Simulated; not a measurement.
# Lattice dynamics of FeSi2 (Linzhiite, P4/mmm)

Task: relax FeSi2 (Linzhiite, P4/mmm), then find its harmonic phonons.

Main program and level: unnamed code; DFT PBEsol, scalar-relativistic, plane waves, PAW.

## 1. The starting structure

Symmetry: P4/mmm, No. 123, tetragonal system. The conventional cell has a = 2.684 Å, b = 2.684 Å, c = 5.128 Å, α = 90.00°, β = 90.00°, γ = 90.00°. Fe has 8 Si at 2.35 Å nearest. Nearest to Si lie 4 Fe at 2.35 Å and 1 Si at 2.36 Å. Farther neighbours are not listed.

## 2. Bringing the structure to rest

Harmonic phonons are second derivatives at a point where the forces vanish, and they are wanted at zero stress, so atoms and cell are relaxed first.

input.yaml

```yaml
crystal:
  lattice:
    - [2.684, 0.0, 0.0]
    - [0.0, 2.684, 0.0]
    - [0.0, 0.0, 5.128]
  atoms:
    - { symbol: Fe, position: [0.0, 0.0, 0.0] }
    - { symbol: Si, position: [0.5, 0.5, 0.27] }
    - { symbol: Si, position: [0.5, 0.5, 0.73] }
kpoints:
  mp_grid: { grid: [18, 18, 10] }
hamiltonian:
  xc: pbesol
scf:
  occupations: { method: gaussian, width: 0.1 }
output:
  forces: true
  stress: true
  eigenvalues: true
  write_density: true
  write_potential: true
  elf: true
  volumetric_format: npy
relax:
  adjacent_minimum: "off"
  f_tol: 0.005
  max_steps: 80
  cell: { stress_tol: 0.05 }
```

The run is started by

```bash
$ dft run input.yaml --threads 4 --pin off --max-ram 14336MiB --backend cpu --events-out ev --progress --plain --runs-dir out
```

Numbers of over 12 decimals in the logs are rounded to 6 here.

The program printed:

```text
Engine: dft, aarch64-unknown-linux-gnu
Pseudopotentials: kind: paw
Pseudopotential: Fe, paw, valence charge 16, recommended cutoff 420 eV (normal), Fe.paw
Pseudopotential: Si, paw, valence charge 4, recommended cutoff 420 eV (normal), Si.paw
Functional definition: PBEsol
  exchange = pbesol_x
  correlation = pbesol_c
Crystal: 3 atoms, lattice volume = 36.941 Å³
Basis set: ecut = 420 eV, 741 PW (Γ), exchange–correlation on 36×36×72 points (8 copies of the dense FFT grid, shifted against one another)
Bands: 16, of which v1, the nominal top of the filled ones, is band 12 counted from 1 (11 counted from 0)
Symmetry: 16 space group operations
Space group: P4/mmm (ITA 123), of the structure as read, at distance tolerance 3.3e-5 Å
k-points: 330 of 3240
Non-local potential: Fe, projectors of the file, l = 0: 3, l = 1: 2, l = 2: 3, l = 3: 1
Non-local potential: Si, projectors of the file, l = 0: 2, l = 1: 2, l = 2: 2
PAW form: soft (Blöchl's): semilocal exchange-correlation on the pseudo side does not see the compensation charge
PAW frozen core: Fe, regenerated for the run's functional, and the local potential with it (the file was generated under x = pbe(κ = 0.804, μ = 0.219515), c = pbe(β = 0.066725))
PAW frozen core: Si, regenerated for the run's functional, and the local potential with it (the file was generated under x = pbe(κ = 0.804, μ = 0.219515), c = pbe(β = 0.066725))
PAW one-centre angular grid: Fe, 590 points (default); XC on 64 Gauss nodes
PAW one-centre angular grid: Si, 110 points (default); XC on 64 Gauss nodes
Initial density: superposition of atomic densities (neutral atoms: chi_scale 0, normalization atom), corrected by the library's trained network
Initial wavefunctions: pseudopotential atomic-orbital guess
Functional: x = pbesol(κ = 0.804, μ = 0.123457), c = pbesol(β = 0.046)
SCF iter   1: F=—  HF=-5693.364239 eV  |F-HF|=—  |Δ(HF+E_count)|=         —  Δρ=1.27e-2  dr2=3.48e-2  ethr=1.77e-3  ⟨swp⟩=5.1  Hψ=27588  notcnv=0
preconditioner: auto → none  [metal: Δε(μ)=0.003 eV  Ē_g=7.604 eV  σ=0.100 eV  W_gap=0.02  n_scr=8 (ndim 8)  ℏωp=24.4 eV  f_vac=0.000  D(μ)=0.95/eV (n_scr^D=2)  sad-step TF]
SCF iter   2: F=—  HF=-5693.358840 eV  |F-HF|=—  |Δ(HF+E_count)|=   5.40e-3  Δρ=3.70e-3  dr2=2.90e-3  ethr=1.45e-4  ⟨swp⟩=2.1  Hψ=9160  notcnv=0
SCF iter   3: F=—  HF=-5693.358426 eV  |F-HF|=—  |Δ(HF+E_count)|=   4.14e-4  Δρ=5.91e-4  dr2=7.74e-5  ethr=1.21e-5  ⟨swp⟩=2.4  Hψ=7517  notcnv=0
SCF iter   4: F=—  HF=-5693.358485 eV  |F-HF|=—  |Δ(HF+E_count)|=   5.89e-5  Δρ=1.60e-4  dr2=6.86e-6  ethr=3.23e-7  ⟨swp⟩=2.2  Hψ=7954  notcnv=0
SCF iter   5: F=—  HF=-5693.358484 eV  |F-HF|=—  |Δ(HF+E_count)|=   1.15e-6  Δρ=4.40e-5  dr2=7.33e-7  ethr=2.86e-8  ⟨swp⟩=2.2  Hψ=8058  notcnv=0
SCF iter   6: F=-5693.358484 eV  HF=-5693.358484 eV  |F-HF|=3.91e-8  |Δ(HF+E_count)|=   1.24e-7  Δρ=1.72e-5  dr2=6.67e-8  ethr=4.17e-10  ⟨swp⟩=9.7  Hψ=37804  notcnv=0
SCF 1 converged in 6 iterations: F = -5693.358484 eV  dr2 = 6.67e-8
  greatest PAW one-centre occupation: 1.001 electrons in one spin orbital (limit 2), on the Fe atom at site 0 (counted from 0), in its partial waves of l = 1
relax step   1: F+E_penalty+E_count = -5693.35848406 eV  Δ(F+E_penalty+E_count) = +0.000e0 eV  max|allowed force component| = 2.614e-1 eV/Å  Δτ_max = 0.0000 Å  P = -1.630 GPa  Ω = 36.941 Å³  (6 SCF iters, dr2 threshold 1.00e-7 eV, accepted)
Crystal: 3 atoms, lattice volume = 36.654 Å³
Initial density: handed on by an earlier stage of this run
Initial wavefunctions: those handed on with the density
iter 1 solved again at ethr=3.44e-6 eV; its pass at ethr=3.10e-3 eV (dr2=8.26e-4 eV) is discarded
SCF iter   1: F=—  HF=-5693.363080 eV  |F-HF|=—  |Δ(HF+E_count)|=         —  Δρ=1.63e-3  dr2=7.47e-4  ethr=3.44e-6  ⟨swp⟩=2.0  Hψ=31160  notcnv=0
preconditioner: auto → none  [metal: Δε(μ)=0.008 eV  Ē_g=7.634 eV  σ=0.100 eV  W_gap=0.05  n_scr=8 (ndim 8)  ℏωp=24.5 eV  f_vac=0.000  D(μ)=1.02/eV (n_scr^D=2)]
SCF iter   2: F=—  HF=-5693.362965 eV  |F-HF|=—  |Δ(HF+E_count)|=   1.15e-4  Δρ=4.77e-4  dr2=8.07e-5  ethr=3.11e-6  ⟨swp⟩=2.1  Hψ=7272  notcnv=0
SCF iter   3: F=—  HF=-5693.363017 eV  |F-HF|=—  |Δ(HF+E_count)|=   5.17e-5  Δρ=1.95e-4  dr2=1.37e-5  ethr=3.36e-7  ⟨swp⟩=2.0  Hψ=7176  notcnv=0
iter 4 did not close the SCF: its close was put off for the readings that it lacked (scf_convergence_deferred on its scf_iter line)
SCF iter   4: F=-5693.363013 eV  HF=-5693.363013 eV  |F-HF|=7.31e-8  |Δ(HF+E_count)|=   4.19e-6  Δρ=4.17e-5  dr2=2.71e-7  ethr=5.72e-8  ⟨swp⟩=2.0  Hψ=7459  notcnv=0
iter 5 did not close the SCF: its close was put off for the readings that it lacked (scf_convergence_deferred on its scf_iter line)
SCF iter   5: F=-5693.363013 eV  HF=-5693.363013 eV  |F-HF|=3.42e-10  |Δ(HF+E_count)|=   7.73e-9  Δρ=7.82e-6  dr2=1.03e-8  ethr=1.13e-9  ⟨swp⟩=2.7  Hψ=8170  notcnv=0
SCF iter   6: F=-5693.363013 eV  HF=-5693.363013 eV  |F-HF|=1.44e-10  |Δ(HF+E_count)|=   1.91e-9  Δρ=1.24e-6  dr2=3.19e-10  ethr=4.28e-11  ⟨swp⟩=5.3  Hψ=29462  notcnv=0
the search or the solves at the SCF's close seem to have found levels that the self-consistency loop had missed (the run counts 1). By its estimate they hold under 1e-12 electrons; where the run keeps them, the occupations were computed again with them
SCF 2 converged in 6 iterations: F = -5693.363013 eV  dr2 = 3.19e-10
relax step   2: F+E_penalty+E_count = -5693.36301279 eV  Δ(F+E_penalty+E_count) = -4.529e-3 eV  max|allowed force component| = 3.288e-2 eV/Å  Δτ_max = 0.0085 Å  P = -0.412 GPa  Ω = 36.654 Å³  energy of the carried Pulay correction = +1.172e-4 eV  (6 SCF iters, dr2 threshold 3.00e-7 eV, accepted)
Crystal: 3 atoms, lattice volume = 36.583 Å³
iter 1 solved again at ethr=1.96e-7 eV; its pass at ethr=3.10e-3 eV (dr2=4.71e-5 eV) is discarded
SCF iter   1: F=—  HF=-5693.363166 eV  |F-HF|=—  |Δ(HF+E_count)|=         —  Δρ=3.93e-4  dr2=4.34e-5  ethr=1.96e-7  ⟨swp⟩=2.0  Hψ=30188  notcnv=0
preconditioner: auto → none  [metal: Δε(μ)=0.008 eV  Ē_g=7.644 eV  σ=0.100 eV  W_gap=0.05  n_scr=8 (ndim 8)  ℏωp=24.6 eV  f_vac=0.000  D(μ)=1.02/eV (n_scr^D=2)]
SCF iter   2: F=—  HF=-5693.363225 eV  |F-HF|=—  |Δ(HF+E_count)|=   5.89e-5  Δρ=1.09e-4  dr2=4.61e-6  ethr=1.81e-7  ⟨swp⟩=2.6  Hψ=7423  notcnv=0
SCF iter   3: F=—  HF=-5693.363223 eV  |F-HF|=—  |Δ(HF+E_count)|=   1.06e-6  Δρ=5.03e-5  dr2=9.47e-7  ethr=1.92e-8  ⟨swp⟩=2.0  Hψ=7350  notcnv=0
iter 4 did not close the SCF: its close was put off for the readings that it lacked (scf_convergence_deferred on its scf_iter line)
SCF iter   4: F=-5693.363223 eV  HF=-5693.363223 eV  |F-HF|=4.94e-9  |Δ(HF+E_count)|=   3.01e-7  Δρ=1.00e-5  dr2=1.72e-8  ethr=3.95e-9  ⟨swp⟩=2.0  Hψ=7506  notcnv=0
iter 5 did not close the SCF: its close was put off for the readings that it lacked (scf_convergence_deferred on its scf_iter line)
SCF iter   5: F=-5693.363223 eV  HF=-5693.363223 eV  |F-HF|=1.04e-10  |Δ(HF+E_count)|=   1.45e-9  Δρ=1.75e-6  dr2=5.70e-10  ethr=7.17e-11  ⟨swp⟩=2.3  Hψ=7948  notcnv=0
SCF iter   6: F=-5693.363223 eV  HF=-5693.363223 eV  |F-HF|=1.27e-11  |Δ(HF+E_count)|=  6.18e-11  Δρ=3.74e-7  dr2=1.81e-11  ethr=2.37e-12  ⟨swp⟩=4.5  Hψ=26905  notcnv=0
SCF 3 converged in 6 iterations: F = -5693.363223 eV  dr2 = 1.81e-11
relax step   3: F+E_penalty+E_count = -5693.36322318 eV  Δ(F+E_penalty+E_count) = -2.104e-4 eV  max|allowed force component| = 7.618e-3 eV/Å  Δτ_max = 0.0013 Å  P = -0.035 GPa  Ω = 36.583 Å³  energy of the carried Pulay correction = +1.465e-4 eV  (6 SCF iters, dr2 threshold 3.00e-7 eV, accepted)
[...]
relax step   4: F+E_penalty+E_count = -5693.36322702 eV  Δ(F+E_penalty+E_count) = -3.841e-6 eV  max|allowed force component| = 9.039e-4 eV/Å  Δτ_max = 0.0002 Å  P = -0.008 GPa  Ω = 36.579 Å³  energy of the carried Pulay correction = +1.481e-4 eV  (6 SCF iters, accepted)
Initial wavefunctions: pseudopotential atomic-orbital guess (no wavefunctions were taken with the density)
iter 1 solved again at ethr=6.28e-7 eV; its pass at ethr=3.10e-3 eV (dr2=1.51e-4 eV) is discarded
SCF iter   1: F=—  HF=-5693.363022 eV  |F-HF|=—  |Δ(HF+E_count)|=         —  Δρ=1.83e-5  dr2=4.14e-8  ethr=6.28e-7  ⟨swp⟩=2.8  Hψ=40066  notcnv=0
eigensolver tolerance schedule: the retry pair's looser diagonalisation over-reported the residual by 3638.38 of it (diagonalisation noise at 2.81 of the residual, at the tolerance the schedule requests for it); recorded, not acted on — ethr = c·dr2/N_el stays at c = 1.0e-1
SCF iter   2: F=—  HF=-5693.363088 eV  |F-HF|=—  |Δ(HF+E_count)|=   6.59e-5  Δρ=8.82e-6  dr2=8.99e-9  ethr=1.73e-10  ⟨swp⟩=3.0  Hψ=10893  notcnv=0
SCF iter   3: F=—  HF=-5693.363088 eV  |F-HF|=—  |Δ(HF+E_count)|=   3.76e-9  Δρ=2.14e-6  dr2=4.70e-9  ethr=3.75e-11  ⟨swp⟩=2.0  Hψ=8982  notcnv=0
SCF iter   4: F=—  HF=-5693.363088 eV  |F-HF|=—  |Δ(HF+E_count)|=   1.54e-9  Δρ=1.03e-6  dr2=2.28e-10  ethr=1.96e-11  ⟨swp⟩=2.0  Hψ=7454  notcnv=0
iter 5 did not close the SCF: its close was put off for the readings that it lacked (scf_convergence_deferred on its scf_iter line)
SCF iter   5: F=-5693.363088 eV  HF=-5693.363088 eV  |F-HF|=1.82e-11  |Δ(HF+E_count)|=  1.64e-11  Δρ=2.53e-7  dr2=2.66e-11  ethr=1.00e-12  ⟨swp⟩=2.3  Hψ=7576  notcnv=0
SCF iter   6: F=-5693.363088 eV  HF=-5693.363088 eV  |F-HF|=9.09e-13  |Δ(HF+E_count)|=  9.09e-13  Δρ=4.59e-8  dr2=3.79e-13  ethr=1.00e-12  ⟨swp⟩=4.3  Hψ=22655  notcnv=0
SCF 5 converged in 6 iterations: F = -5693.363088 eV  dr2 = 3.79e-13
relax step   5: F+E_penalty+E_count = -5693.36308756 eV  Δ(F+E_penalty+E_count) = +1.395e-4 eV  max|allowed force component| = 8.272e-4 eV/Å  Δτ_max = 0.0000 Å  P = -0.015 GPa  Ω = 36.579 Å³  stress off target by 1.63e-2 GPa  SCF on the basis re-selected at this cell (its energy is not comparable with the rows above)  (6 SCF iters)
basis re-selected at this cell: Δ(F+E_penalty+E_count) = +1.395e-4 eV, ΔP = -0.007 GPa vs the last step (what re-selecting the basis moved, of the pressure what is left beyond the Pulay correction that the steps carried, after the strain that the cell walked since its last selection, with what the two solves' SCF thresholds leave and, on support functions, any second-order correction that the steps lacked; it is no m [...]
SCF converged after 6 iterations
Free energy (F): -5693.363088 eV
Harris-Foulkes:  -5693.363088 eV  (|F-HF|=9.09e-13)
Internal energy: -5693.357998 eV  (E = F + TS)
E sigma→0 (E₀):  -5693.360543 eV
Entropy (-TS):   -0.005089 eV (-1.696 meV/atom)
Fermi energy:    14.436421 eV
--- Per-component energies (eV) ---
  E_band       = -220.777235
  E_kinetic    = 448.848102
  E_local      = -3504.234574  (includes V_loc(G=0)·N_el)
  E_nonlocal   = 264.170228
  E_hartree    = 1561.919525
  E_xc         = -232.984044
  E_vxc        = -253.757056  (∫ρ·V_xc dr)
  E_paw        = -2330.872511  (= ΣΔE_a)
  E_vpaw       = -299.643862  (= ΣTr[D̂ρ^β])
  E_aug_tail   = 0.000911  (compensation charges beyond the density's cutoff)
  E_ewald      = -1900.447959
  E_core_change = 0.242323  (= ΣΔE_core)
  E_smearing   = -0.005089  (= −TS)
  E_closure    = 0.000000  (closes the sum)
  Σ components = -5693.363088   (vs F -5693.363088, Δ=0.00e0)
--- Forces (eV/Å), atoms counted from 1 ---
  atom   1  Fe    -0.00000000     0.00000000     0.00000000
  atom   2  Si    -0.00000000     0.00000000    -0.00082721
  atom   3  Si    -0.00000000     0.00000000     0.00082721
  max |Σ_I F_I| component: 6.94e-18 eV/Å
--- Stress (GPa, compression-positive) ---
       -0.016320      -0.000000       0.000000
       -0.000000      -0.016320      -0.000000
        0.000000      -0.000000      -0.012325
  P = ⅓ Tr σ = -0.0150 GPa (-0.150 kbar)
--- Band table (eV; the first three rows and the last of 330) ---
  k-point 0: bands = [... 8 lower, 12.7389, 12.9060, 12.9060, 13.8056, 19.0116, 19.0116, 20.9598, 21.5687]
  k-point 1: bands = [... 8 lower, 12.7150, 12.9015, 12.9015, 13.8056, 19.0768, 19.0768, 20.2403, 21.4375]
  k-point 2: bands = [... 8 lower, 12.6336, 12.8899, 12.8899, 13.8058, 19.0821, 19.2681, 19.2681, 21.1873]
  k-point 329: bands = [... 8 lower, 11.1170, 11.1170, 12.6019, 14.6200, 14.7938, 14.7938, 15.5351, 17.3557]
--- Relaxed structure (4 steps of the walk, 4 accepted, 1 SCFs on fresh bases) ---
  F+E_penalty+E_count = -5693.36308756 eV   max|allowed force component| = 8.272e-4 eV/Å   (the final SCF, on the basis selected at the relaxed cell)
  cell:  # Å, volume = 36.5789 Å³
    - [2.676424, 0, 0.0]
    - [0, 2.676424, 0.0]
    - [0.0, 0.0, 5.106467]
  atoms:
    - { symbol: Fe, position: [0, 0, 0.0] }
    - { symbol: Si, position: [0.5, 0.5, 0.271881] }
    - { symbol: Si, position: [0.5, 0.5, 0.728119] }
```

Run time: 13 s. Hardware: 4 threads of Arm Neoverse V2, shared host; peak memory 0.49 GiB.

This run has no spin polarisation, although Fe can carry a moment.

Relaxation path:

```csv
step,energy less that of the first step (eV),largest force component (eV/Å),pressure (GPa),volume (Å³)
1,0.0000,0.2614,-1.63,36.94
2,-0.0045,0.0329,-0.41,36.65
3,-0.0047,0.0076,-0.04,36.58
4,-0.0047,0.0009,-0.01,36.58
5*,-0.0046,0.0008,-0.01,36.58
```

Relaxation steps marked * repeat the geometry before them on a plane-wave basis chosen anew for their cell, so energy and pressure can jump there.

Forces are held to the 16 operations that the run works with; a distortion that breaks them can't arise in this run.

```
conventional cell, symmetrised  before  after  change
                         a (Å)   2.684  2.676  -0.3 %
                         b (Å)   2.684  2.676  -0.3 %
                         c (Å)   5.128  5.106  -0.4 %
              volume (Å³/atom)   12.31  12.19  -1.0 %
```

Final coordinates:

```cif
data_structure
_symmetry_space_group_name_H-M 'P 1'
_symmetry_Int_Tables_number 1
_cell_length_a 2.6764
_cell_length_b 2.6764
_cell_length_c 5.1065
_cell_angle_alpha 90.000
_cell_angle_beta 90.000
_cell_angle_gamma 90.000
_cell_volume 36.58
loop_
_atom_site_label
_atom_site_type_symbol
_atom_site_fract_x
_atom_site_fract_y
_atom_site_fract_z
_atom_site_occupancy
Fe1 Fe 0.00000 0.00000 0.00000 1
Si2 Si 0.50000 0.50000 0.27188 1
Si3 Si 0.50000 0.50000 0.72812 1
```

This step gave:

* pressure: -0.01499 GPa
* volume per atom: 12.19 Å³
* gap on the k-mesh: 0 eV

ELF in the ac plane at fractional y = 0.500, with atoms of Si within 0.2 Å of it. It is the smooth field of the valence electrons, not physical close to the nuclei.

Values, 24 rows by 14 columns, each cell a mean:
```
0.37 0.37 0.39 0.41 0.42 0.42 0.42 0.41 0.42 0.42 0.42 0.41 0.39 0.37
0.40 0.42 0.46 0.49 0.52 0.51 0.48 0.46 0.48 0.51 0.52 0.49 0.46 0.42
0.46 0.49 0.54 0.59 0.60 0.53 0.44 0.40 0.44 0.53 0.60 0.59 0.54 0.49
0.55 0.57 0.63 0.66 0.59 0.44 0.29 0.24 0.29 0.44 0.59 0.66 0.63 0.57
0.61 0.64 0.68 0.66 0.51 0.30 0.21 0.21 0.21 0.30 0.51 0.66 0.68 0.64
0.63 0.65 0.68 0.61 0.41 0.23 0.27 0.40 0.27 0.23 0.41 0.61 0.68 0.65
0.58 0.60 0.63 0.54 0.34 0.21 0.31 0.47 0.31 0.21 0.34 0.54 0.63 0.60
0.48 0.51 0.55 0.52 0.39 0.30 0.33 0.39 0.33 0.30 0.39 0.52 0.55 0.51
0.36 0.40 0.48 0.55 0.57 0.57 0.60 0.62 0.60 0.57 0.57 0.55 0.48 0.40
0.25 0.30 0.44 0.61 0.74 0.82 0.86 0.87 0.86 0.82 0.74 0.61 0.44 0.30
0.19 0.25 0.42 0.66 0.82 0.91 0.94 0.95 0.94 0.91 0.82 0.66 0.42 0.25
0.17 0.23 0.42 0.67 0.85 0.92 0.95 0.96 0.95 0.92 0.85 0.67 0.42 0.23
0.19 0.24 0.42 0.66 0.83 0.91 0.94 0.95 0.94 0.91 0.83 0.66 0.42 0.24
0.25 0.30 0.44 0.62 0.75 0.83 0.88 0.89 0.88 0.83 0.75 0.62 0.44 0.30
0.35 0.39 0.48 0.56 0.58 0.60 0.63 0.65 0.63 0.60 0.58 0.56 0.48 0.39
0.47 0.50 0.54 0.52 0.40 0.31 0.33 0.39 0.33 0.31 0.40 0.52 0.54 0.50
0.58 0.60 0.62 0.54 0.34 0.21 0.31 0.46 0.31 0.21 0.34 0.54 0.62 0.60
0.63 0.65 0.68 0.61 0.40 0.22 0.28 0.42 0.28 0.22 0.40 0.61 0.68 0.65
0.61 0.64 0.68 0.66 0.51 0.30 0.21 0.22 0.21 0.30 0.51 0.66 0.68 0.64
0.55 0.58 0.64 0.66 0.59 0.43 0.28 0.23 0.28 0.43 0.59 0.66 0.64 0.58
0.47 0.50 0.55 0.60 0.60 0.53 0.43 0.39 0.43 0.53 0.60 0.60 0.55 0.50
0.40 0.42 0.46 0.50 0.52 0.51 0.48 0.46 0.48 0.51 0.52 0.50 0.46 0.42
0.37 0.38 0.40 0.42 0.43 0.43 0.42 0.42 0.42 0.43 0.43 0.42 0.40 0.38
0.36 0.36 0.37 0.38 0.38 0.38 0.38 0.38 0.38 0.38 0.38 0.38 0.37 0.36
```
Columns run along a (2.7 Å), rows up along c (5.1 Å). Atoms in or near the plane, at fractional coordinates: Si at (0.50, 0.27), Si at (0.50, 0.73).

Electrostatic potential energy in the ac plane at fractional y = 0.500, with atoms of Si within 0.2 Å of it. With pseudopotentials it is smooth inside the atoms' cores, unlike the true potential.

Ten even steps from '0' (-51 eV) to '9' (15 eV):
```
99999999999999
99999988899999
99998776778999
99987543457899
99975211125799
99863100013689
99863000003689
99863100013689
99875210125789
99987533357899
99998766678999
99999888889999
99999999999999
99999888889999
99998766678999
99987533357899
99875210125789
99863100013689
99863000003689
99863100013689
99975211125799
99987543457899
99998776778999
99999988899999
99999999999999
99999999999999
```
Columns run along a (2.7 Å; values clipped at the 3rd and 97th percentile), rows up along c (5.1 Å). Atoms in or near the plane, at fractional coordinates: Si at (0.50, 0.27), Si at (0.50, 0.73).

Valence density in the ac plane at fractional y = 0.500, with atoms of Si within 0.2 Å of it. It is the smooth field of the valence electrons, not physical close to the nuclei.

Values in e/Å³, 24 rows by 14 columns, each cell a mean:
```
0.33 0.33 0.33 0.33 0.32 0.32 0.32 0.32 0.32 0.32 0.32 0.33 0.33 0.33
0.34 0.34 0.35 0.36 0.37 0.37 0.36 0.36 0.36 0.37 0.37 0.36 0.35 0.34
0.35 0.35 0.38 0.40 0.42 0.41 0.38 0.37 0.38 0.41 0.42 0.40 0.38 0.35
0.36 0.37 0.40 0.44 0.44 0.38 0.32 0.28 0.32 0.38 0.44 0.44 0.40 0.37
0.36 0.37 0.41 0.44 0.40 0.29 0.19 0.15 0.19 0.29 0.40 0.44 0.41 0.37
0.34 0.35 0.39 0.41 0.34 0.21 0.10 0.07 0.10 0.21 0.34 0.41 0.39 0.35
0.30 0.32 0.36 0.38 0.31 0.19 0.10 0.07 0.10 0.19 0.31 0.38 0.36 0.32
0.26 0.27 0.31 0.35 0.33 0.26 0.20 0.18 0.20 0.26 0.33 0.35 0.31 0.27
0.21 0.22 0.27 0.33 0.37 0.39 0.38 0.37 0.38 0.39 0.37 0.33 0.27 0.22
0.17 0.18 0.23 0.30 0.39 0.47 0.53 0.55 0.53 0.47 0.39 0.30 0.23 0.18
0.15 0.16 0.20 0.28 0.38 0.49 0.57 0.60 0.57 0.49 0.38 0.28 0.20 0.16
0.14 0.15 0.20 0.27 0.37 0.48 0.57 0.61 0.57 0.48 0.37 0.27 0.20 0.15
0.14 0.16 0.20 0.28 0.38 0.49 0.57 0.60 0.57 0.49 0.38 0.28 0.20 0.16
0.17 0.18 0.23 0.30 0.39 0.48 0.54 0.56 0.54 0.48 0.39 0.30 0.23 0.18
0.20 0.22 0.26 0.32 0.37 0.39 0.39 0.39 0.39 0.39 0.37 0.32 0.26 0.22
0.25 0.27 0.31 0.35 0.33 0.27 0.21 0.19 0.21 0.27 0.33 0.35 0.31 0.27
0.30 0.32 0.35 0.37 0.31 0.19 0.10 0.07 0.10 0.19 0.31 0.37 0.35 0.32
0.34 0.35 0.39 0.41 0.34 0.21 0.10 0.06 0.10 0.21 0.34 0.41 0.39 0.35
0.36 0.37 0.41 0.44 0.40 0.29 0.18 0.14 0.18 0.29 0.40 0.44 0.41 0.37
0.36 0.37 0.40 0.44 0.44 0.38 0.31 0.27 0.31 0.38 0.44 0.44 0.40 0.37
0.35 0.36 0.38 0.41 0.42 0.41 0.38 0.37 0.38 0.41 0.42 0.41 0.38 0.36
0.34 0.34 0.35 0.36 0.37 0.37 0.37 0.37 0.37 0.37 0.37 0.36 0.35 0.34
0.33 0.33 0.33 0.33 0.33 0.33 0.32 0.32 0.32 0.33 0.33 0.33 0.33 0.33
0.32 0.32 0.32 0.32 0.31 0.30 0.30 0.30 0.30 0.30 0.31 0.32 0.32 0.32
```
Columns run along a (2.7 Å), rows up along c (5.1 Å). Atoms in or near the plane, at fractional coordinates: Si at (0.50, 0.27), Si at (0.50, 0.73).

In this step the volume went from 12.31 to 12.19 Å³/atom.

(Part 1 of 3 ends here.)

[Logs are printed without paths, hosts, clocks, repeated set-up lines and the standing remarks that a program may print on its own settings, such as how far it seeks lower states.]

[Hosts, paths, dates, database ids (printed as entryN), source tags and the programs' standing remarks are cut or masked in the printed files.]
